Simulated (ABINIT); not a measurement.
## Ag (Silver): phonons and their coupling to the electrons

Aim: phonons of metallic Ag (Silver) and how strongly they couple to the electrons.

Method: DFT PBE, scalar-relativistic, plane waves, PseudoDojo norm-conserving pseudopotentials, in ABINIT 10.8.3.

**1. The starting structure**

Symmetry: Fm-3m, No. 225, cubic system. The conventional cell has a = 4.085 Å, b = 4.085 Å, c = 4.085 Å, α = 90.00°, β = 90.00°, γ = 90.00°. Ag has 12 Ag at 2.89 Å nearest.

**2. A first look**

A first run with smearing and empty bands tells whether the crystal has a gap, which decides between fixed occupations and smearing later on.

The input, probe.abi:

```
# ground state
tolvrs 1.0d-08
prtden 1
prtwf 1

# basis, mesh and filling
ecut 37.0
ngkpt 8 8 8
nshiftk 1
shiftk 0.0 0.0 0.0
istwfk *1
occopt 7
tsmear 0.005
nband 16
nstep 100
diemac 9.0
prtebands 0
prtgsr 0

# cell and atoms
acell 3*1.0 Angstrom
rprim 
    0.0 2.04275 2.04275
    2.04275 0.0 2.04275
    2.04275 2.04275 0.0
ntypat 1
znucl 47
natom 1
typat 1
xred 
    0.0 0.0 0.0
pp_dirpath "./pseudo"
pseudos "Ag.upf"
```

The run is started by

```sh
> OMP_NUM_THREADS=1 mpirun -n 16 abinit probe.abi > probe.log
```

Numbers of over 12 decimals in the logs are rounded to 6 here.

probe.abo, the main output file:

```text
[banners, grids, parts of the stress and lines that vanish by symmetry left out]
- input  file    -> probe.abi
- output file    -> probe.abo
- root for input  files -> probei
[...]
Symmetries : space group Fm -3 m (#225); Bravais cF (face-center cubic)
[...]
mpw =        1254          nfft =       27000          nkpt =          29
[...]
== DATASET  1 ==================================================================
[...]
-    --> not optimal distribution: autoparal keyword recommended in input file <--
[...]
cutoff_energies: {ecut:  37.0, pawecutdg:  -1.0, }
[...]
ETOT  1  -154.96777303303    -1.550E+02 1.262E-01 5.361E+01
 ETOT  2  -154.99262485569    -2.485E-02 4.772E-03 7.506E+01
 ETOT  3  -155.01717048844    -2.455E-02 9.693E-04 1.740E-02
 ETOT  4  -155.01717709231    -6.604E-06 1.474E-03 4.883E-04
 ETOT  5  -155.01717718852    -9.621E-08 4.415E-04 1.386E-05
 ETOT  6  -155.01717719177    -3.245E-09 3.645E-04 1.417E-07
 ETOT  7  -155.01717719179    -1.941E-11 1.765E-04 1.123E-09
 At SCF step    7       vres2   =  1.12E-09 < tolvrs=  1.00E-08 =>converged.
[...]
sigma(1 1)= -1.14510440E-04  sigma(3 2)=  0.00000000E+00
  sigma(2 2)= -1.14510440E-04  sigma(3 1)=  0.00000000E+00
  sigma(3 3)= -1.14510440E-04  sigma(2 1)=  0.00000000E+00
[...]
convergence: {deltae: -1.941E-11, res2:  1.123E-09, residm:  1.765E-04, diffor: null, }
etotal    :  -1.55017177E+02
[...]
sigma(1 1)= -1.14510440E-04  sigma(3 2)=  0.00000000E+00
  sigma(2 2)= -1.14510440E-04  sigma(3 1)=  0.00000000E+00
  sigma(3 3)= -1.14510440E-04  sigma(2 1)=  0.00000000E+00
[...]
- sigma(1 1)= -3.36901346E+00  sigma(3 2)=  0.00000000E+00
- sigma(2 2)= -3.36901346E+00  sigma(3 1)=  0.00000000E+00
- sigma(3 3)= -3.36901346E+00  sigma(2 1)=  0.00000000E+00
[...]
fcart     -0.0000000000E+00 -0.0000000000E+00 -0.0000000000E+00
           strten     -1.1451044009E-04 -1.1451044009E-04 -1.1451044009E-04
================================================================================

[key lines of the parts left out:]
pressure_GPa:   3.3690E+00
```

The job ended after 2.3 s (16 MPI ranks of Arm Neoverse V2, shared host; 35 s of CPU time).

Read from the output:

```yaml
volume_per_atom: 17.05 Å³
pressure: 3.369 GPa
gap_on_the_k_mesh: 0 eV
```

No gap opens on this mesh, so smearing is kept; the printed pressure holds the stress of the finite basis too.

**3. Relaxation**

The harmonic expansion needs vanishing forces, and a free crystal bears no stress, so cell and atoms are brought to rest. Stress is more sensitive to the basis than forces are: the last 3 Ha under the cutoff are smoothed with ecutsm, and the cutoff is raised above that of the later runs.

The input, relax.abi:

```
# relaxation
ionmov 2
optcell 2
dilatmx 1.08
ntime 40
tolmxf 1.0d-05
tolvrs 1.0d-14
prtwf 0
prtden 0
chksymtnons 0

# basis, mesh and filling
ecut 46.0
ecutsm 3.0
ngkpt 12 12 12
nshiftk 1
shiftk 0.0 0.0 0.0
istwfk *1
occopt 7
tsmear 0.01
nband 16
nstep 100
diemac 1000000.0
prtebands 0
prtgsr 0

# cell and atoms
acell 3*1.0 Angstrom
rprim 
    0.0 2.04275 2.04275
    2.04275 0.0 2.04275
    2.04275 2.04275 0.0
ntypat 1
znucl 47
natom 1
typat 1
xred 
    0.0 0.0 0.0
pp_dirpath "./pseudo"
pseudos "Ag.upf"
```

The run is started by

```sh
> OMP_NUM_THREADS=1 mpirun -n 16 abinit relax.abi > relax.log
```

relax.abo, the main output file:

```text
[banners, grids, parts of the stress and lines that vanish by symmetry left out]
- input  file    -> relax.abi
- output file    -> relax.abo
- root for input  files -> relaxi
[...]
Symmetries : space group Fm -3 m (#225); Bravais cF (face-center cubic)
[...]
mpw =        2200          nfft =       64000          nkpt =          72
[...]
== DATASET  1 ==================================================================
[...]
cutoff_energies: {ecut:  46.0, pawecutdg:  -1.0, }
[...]
ETOT  1  -154.96331585647    -1.550E+02 1.369E-01 1.220E+02
 ETOT  2  -154.99918218710    -3.587E-02 4.004E-03 1.412E+02
 ETOT  3  -155.01874899400    -1.957E-02 3.049E-03 2.630E-02
 ETOT  4  -155.01875427221    -5.278E-06 3.475E-03 8.752E-04
 ETOT  5  -155.01875432532    -5.311E-08 1.398E-03 1.601E-05
[...]
At SCF step   10       vres2   =  4.73E-16 < tolvrs=  1.00E-14 =>converged.
[...]
sigma(1 1)= -1.64234961E-04  sigma(3 2)=  0.00000000E+00
  sigma(2 2)= -1.64234961E-04  sigma(3 1)=  0.00000000E+00
  sigma(3 3)= -1.64234961E-04  sigma(2 1)=  0.00000000E+00
[...]
convergence: {deltae: -1.705E-12, res2:  4.733E-16, residm:  1.083E-04, diffor: null, }
etotal    :  -1.55018754E+02
[...]
ETOT  1  -155.00605471969    -1.550E+02 4.148E-05 1.047E+02
[...]
At SCF step   10       vres2   =  1.10E-15 < tolvrs=  1.00E-14 =>converged.
[...]
sigma(1 1)= -1.07638117E-04  sigma(3 2)=  0.00000000E+00
  sigma(2 2)= -1.07638117E-04  sigma(3 1)=  0.00000000E+00
  sigma(3 3)= -1.07638117E-04  sigma(2 1)=  0.00000000E+00
[...]
convergence: {deltae:  1.990E-13, res2:  1.096E-15, residm:  5.427E-06, diffor: null, }
etotal    :  -1.55018986E+02
[...]
ETOT  1  -154.96253717942    -1.550E+02 1.894E-05 4.448E+02
[...]
At SCF step   11       vres2   =  7.77E-18 < tolvrs=  1.00E-14 =>converged.
[...]
sigma(1 1)= -8.78082578E-06  sigma(3 2)=  0.00000000E+00
  sigma(2 2)= -8.78082578E-06  sigma(3 1)=  0.00000000E+00
  sigma(3 3)= -8.78082578E-06  sigma(2 1)=  0.00000000E+00
[...]
convergence: {deltae:  7.105E-13, res2:  7.768E-18, residm:  1.020E-06, diffor: null, }
etotal    :  -1.55019181E+02
[...]
ETOT  1  -155.01876738079    -1.550E+02 1.580E-06 3.345E+00
[...]
At SCF step    9       vres2   =  2.24E-16 < tolvrs=  1.00E-14 =>converged.
[...]
sigma(1 1)= -5.53211394E-07  sigma(3 2)=  0.00000000E+00
  sigma(2 2)= -5.53211394E-07  sigma(3 1)=  0.00000000E+00
  sigma(3 3)= -5.53211394E-07  sigma(2 1)=  0.00000000E+00
[...]
convergence: {deltae:  8.384E-12, res2:  2.245E-16, residm:  1.043E-06, diffor: null, }
etotal    :  -1.55019182E+02
[...]
ETOT  1  -155.01918059068    -1.550E+02 1.093E-06 1.504E-02
[...]
ETOT  7  -155.01918245034    -6.310E-12 2.955E-06 8.690E-14
 ETOT  8  -155.01918245033     5.400E-12 2.038E-06 2.157E-16
 At SCF step    8       vres2   =  2.16E-16 < tolvrs=  1.00E-14 =>converged.
[...]
sigma(1 1)= -3.19217026E-09  sigma(3 2)=  0.00000000E+00
  sigma(2 2)= -3.19217027E-09  sigma(3 1)=  0.00000000E+00
  sigma(3 3)= -3.19217028E-09  sigma(2 1)=  0.00000000E+00
[...]
convergence: {deltae:  5.400E-12, res2:  2.157E-16, residm:  2.038E-06, diffor: null, }
etotal    :  -1.55019182E+02
[...]
At Broyd/MD step   5, gradients are converged :
[...]
sigma(1 1)= -3.19217026E-09  sigma(3 2)=  0.00000000E+00
  sigma(2 2)= -3.19217027E-09  sigma(3 1)=  0.00000000E+00
  sigma(3 3)= -3.19217028E-09  sigma(2 1)=  0.00000000E+00
[...]
- sigma(1 1)= -9.39168914E-05  sigma(3 2)=  0.00000000E+00
- sigma(2 2)= -9.39168918E-05  sigma(3 1)=  0.00000000E+00
- sigma(3 3)= -9.39168920E-05  sigma(2 1)=  0.00000000E+00
[...]
fcart     -0.0000000000E+00 -0.0000000000E+00 -0.0000000000E+00
           strten     -3.1921702573E-09 -3.1921702712E-09 -3.1921702781E-09
================================================================================

[key lines of the parts left out:]
pressure_GPa:   9.3917E-05
Total energy (etotal) [Ha]= -1.55019182450333E+02
```

Wall time 27 s (16 MPI ranks).

Step by step:

```tsv
step	energy less that of the first step (eV)	largest force (eV/Å)	volume (Å³)
1	0.0000	0.0000	17.05
2	-0.0063	0.0000	17.30
3	-0.0116	0.0000	17.81
4	-0.0117	0.0000	17.86
5	-0.0117	0.0000	17.86
```

```tsv
conventional cell, symmetrised	before	after	change
a (Å)	4.085	4.150	+1.6 %
b (Å)	4.085	4.150	+1.6 %
c (Å)	4.085	4.150	+1.6 %
volume (Å³/atom)	17.05	17.86	+4.8 %
```

The relaxed structure:

```
Ag
1.0
     0.00000    2.07476    2.07476
     2.07476    0.00000    2.07476
     2.07476    2.07476    0.00000
Ag
1
Cartesian
  0.0000 0.0000 0.0000
```

This step gave:

* volume per atom: 17.86 Å³
* pressure: 9.39e-5 GPa

The volume changes by +4.8 % in this run and stands +4.8 % from the first cell.

**4. Self-consistent run for the response**

First-order wavefunctions inherit every error of the ground state, hence the very tight tolvrs. Smearing stays on, as the first look found no gap above 0.3 eV.

The input, gs.abi:

```
# ground state
tolvrs 1.0d-16
prtden 1
prtwf 1

# basis, mesh and filling
ecut 37.0
ngkpt 12 12 12
nshiftk 1
shiftk 0.0 0.0 0.0
istwfk *1
occopt 7
tsmear 0.01
nband 16
nstep 100
diemac 1000000.0
prtebands 0
prtgsr 0

# cell and atoms
acell 3*1.0 Angstrom
rprim 
    0.0 2.07476169 2.07476169
    2.07476169 0.0 2.07476169
    2.07476169 2.07476169 0.0
ntypat 1
znucl 47
natom 1
typat 1
xred 
    0.0 0.0 0.0
pp_dirpath "./pseudo"
pseudos "Ag.upf"
```

The run is started by

```sh
> OMP_NUM_THREADS=1 mpirun -n 16 abinit gs.abi > gs.log
```

gs.abo, the main output file:

```text
[banners, grids, parts of the stress and lines that vanish by symmetry left out]
- input  file    -> gs.abi
- output file    -> gs.abo
- root for input  files -> gsi
[...]
Symmetries : space group Fm -3 m (#225); Bravais cF (face-center cubic)
[...]
mpw =        1316          nfft =       32768          nkpt =          72
[...]
== DATASET  1 ==================================================================
[...]
cutoff_energies: {ecut:  37.0, pawecutdg:  -1.0, }
[...]
ETOT  1  -154.96738844711    -1.550E+02 1.005E-01 5.833E+01
 ETOT  2  -154.99950931422    -3.212E-02 3.546E-03 6.847E+01
 ETOT  3  -155.01865742557    -1.915E-02 1.705E-03 1.340E-02
 ETOT  4  -155.01866172679    -4.301E-06 9.738E-04 4.681E-04
 ETOT  5  -155.01866177379    -4.700E-08 5.915E-04 8.486E-06
[...]
ETOT 10  -155.01866177445     9.379E-13 6.540E-05 6.974E-16
 ETOT 11  -155.01866177445     1.450E-12 1.597E-05 8.290E-20
 At SCF step   11       vres2   =  8.29E-20 < tolvrs=  1.00E-16 =>converged.
[...]
sigma(1 1)=  6.17986515E-05  sigma(3 2)=  0.00000000E+00
  sigma(2 2)=  6.17986515E-05  sigma(3 1)=  0.00000000E+00
  sigma(3 3)=  6.17986515E-05  sigma(2 1)=  0.00000000E+00
[...]
convergence: {deltae:  1.450E-12, res2:  8.290E-20, residm:  1.597E-05, diffor: null, }
etotal    :  -1.55018662E+02
[...]
sigma(1 1)=  6.17986515E-05  sigma(3 2)=  0.00000000E+00
  sigma(2 2)=  6.17986515E-05  sigma(3 1)=  0.00000000E+00
  sigma(3 3)=  6.17986515E-05  sigma(2 1)=  0.00000000E+00
[...]
- sigma(1 1)=  1.81817910E+00  sigma(3 2)=  0.00000000E+00
- sigma(2 2)=  1.81817910E+00  sigma(3 1)=  0.00000000E+00
- sigma(3 3)=  1.81817910E+00  sigma(2 1)=  0.00000000E+00
[...]
fcart     -0.0000000000E+00 -0.0000000000E+00 -0.0000000000E+00
           strten      6.1798651542E-05  6.1798651542E-05  6.1798651542E-05
================================================================================

[key lines of the parts left out:]
pressure_GPa:  -1.8182E+00
```

The job ended after 3.8 s (16 MPI ranks).

Numbers from this step:

```yaml
pressure: -1.818 GPa
```

The cell stands at -1.8 GPa: the relaxation ran with a smoothed and higher cutoff, and the difference is a stress of the finite basis.

(Continued in part 2 of 5.)

[Host names and launcher messages were left out of these logs when they were recorded.]

[Logs are printed without paths, hosts, clocks, repeated set-up lines and the standing remarks that a program may print on its own settings, such as how far it seeks lower states.]

[Hosts, paths, dates, database ids (printed as entryN), source tags and the programs' standing remarks are cut or masked in the printed files.]
